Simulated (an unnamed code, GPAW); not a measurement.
WSO sheet (P3m1):

```
W S O
1.0
     3.00520    0.00000    0.00000
    -1.50260    2.60258    0.00000
     0.00000    0.00000   19.11892
W S O
1 1 1
Direct
  0.66667 0.33333 0.51227
  0.00000 0.00000 0.42676
  0.00000 0.00000 0.57324
```

Task: How large are the leading components of χ(2) far below the gap, by density functional theory with PBE, without spin-orbit coupling?

Result: By program:

```tsv
component	GPAW, PBE, without local fields, mesh 22×22×1 (nm·pm/V)	unnamed code, PBE, with local fields (nm·pm/V)
xxy	71.7	21.2
xxz	17.2	3.5
yyy	-	21.2
yyz	-	3.5
zxx	11.2	-
zzz	18.8	0.3
```

Sizes are given without sign; a dash marks a component that a run didn't give. The space group P3m1 has no centre of inversion. Far below the gap xxz and zxx should agree (Kleinman symmetry); where they don't, the sum isn't converged. The columns differ in physics, since local fields as a rule lower χ(2), and sums over mesh points converge slowly, so differences of tens of per cent are common.

Cells made by substitution are models, which may or may not match a known phase.

Wall times in the study that this comes from, which may hold more runs than are used here (PBE, WSO, 3 atoms), on shared hosts:

| program | run | k-mesh | cutoff | hardware | wall time |
| --- | --- | --- | --- | --- | --- |
| unnamed code | cell relaxation | 9×9×1 | 420 eV | 1 thread of Arm Neoverse V2 | 36 s |
| unnamed code | cell relaxation | 11×11×1 | 420 eV | 4 threads of Intel Xeon Platinum 8488C (Sapphire Rapids) | 14 s |
| unnamed code | SCF and bands | 10×10×1 | 420 eV | 4 threads of Intel Xeon Platinum 8488C (Sapphire Rapids) | 4.6 s |
| unnamed code | dielectric response | 10×10×1 | 420 eV | 4 threads of Intel Xeon Platinum 8488C (Sapphire Rapids) | 5.4 min |

Each time is that of one step. Some steps read the files of earlier runs, which need not all be listed here.

[Logs are printed without paths, hosts, clocks, repeated set-up lines and the standing remarks that a program may print on its own settings, such as how far it seeks lower states.]
